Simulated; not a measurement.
The system is GaN (Fm-3m), space group Fm-3m.

It takes space group Fm-3m (No. 225, cubic). The conventional cell has a = 4.181 Å, b = 4.181 Å, c = 4.181 Å, α = 90.00°, β = 90.00°, γ = 90.00°. Nearest to Ga lie 6 N at 2.09 Å. N has 6 Ga at 2.09 Å nearest. Farther neighbours and most contacts between anions are not listed.

```
Ga N
1.0
     0.00000    2.09050    2.09050
     2.09050    0.00000    2.09050
     2.09050    2.09050    0.00000
Ga N
1 1
Direct
  0.00000 0.00000 0.00000
  0.50000 0.50000 0.50000
```

Computed with an electronic-structure code: DFT LDA, scalar-relativistic, plane waves, PAW. Run with cutoff 420 eV, 16×16×16 k-mesh, fixed occupations.

Without the LO-TO term. Patterns of degenerate modes are one choice out of their space.

Q: What does the calculation give for the vibrational modes at Γ?

2 atoms give 6 modes, of which three are translations at zero and 3 are optical. In the optical mode the centre of mass rests, so N takes the share M(Ga)/(M(N) + M(Ga)) = 83 % of the kinetic energy. The highest mode in this list at Γ lies at 256.1 cm⁻¹.

Without the LO-TO term. The modes at Γ (shares of kinetic energy by element, %):

```csv
mode,frequency (cm⁻¹),symmetry,Ga %,N %
1,0.0,acoustic,83,17
2,0.0,acoustic,83,17
3,0.0,acoustic,83,17
4,256.1,T1u,17,83
5,256.1,T1u,17,83
6,256.1,T1u,17,83
```

Displacements in mode 6 (256.1 cm⁻¹), the largest set to 1:
```
Ga1  0.00 -0.07 -0.20
N2   0.00  0.35  1.00
```

Cost of the run (DFPT phonons, LDA, GaN, 2 atoms, k-mesh 16×16×16, cutoff 420 eV): 33 s of wall time on 4 threads of Arm Neoverse N1, shared host.

[Logs are printed without paths, hosts, clocks, repeated set-up lines and the standing remarks that a program may print on its own settings, such as how far it seeks lower states.]

[Hosts, paths, dates, database ids (printed as entryN), source tags and the programs' standing remarks are cut or masked in the printed files.]
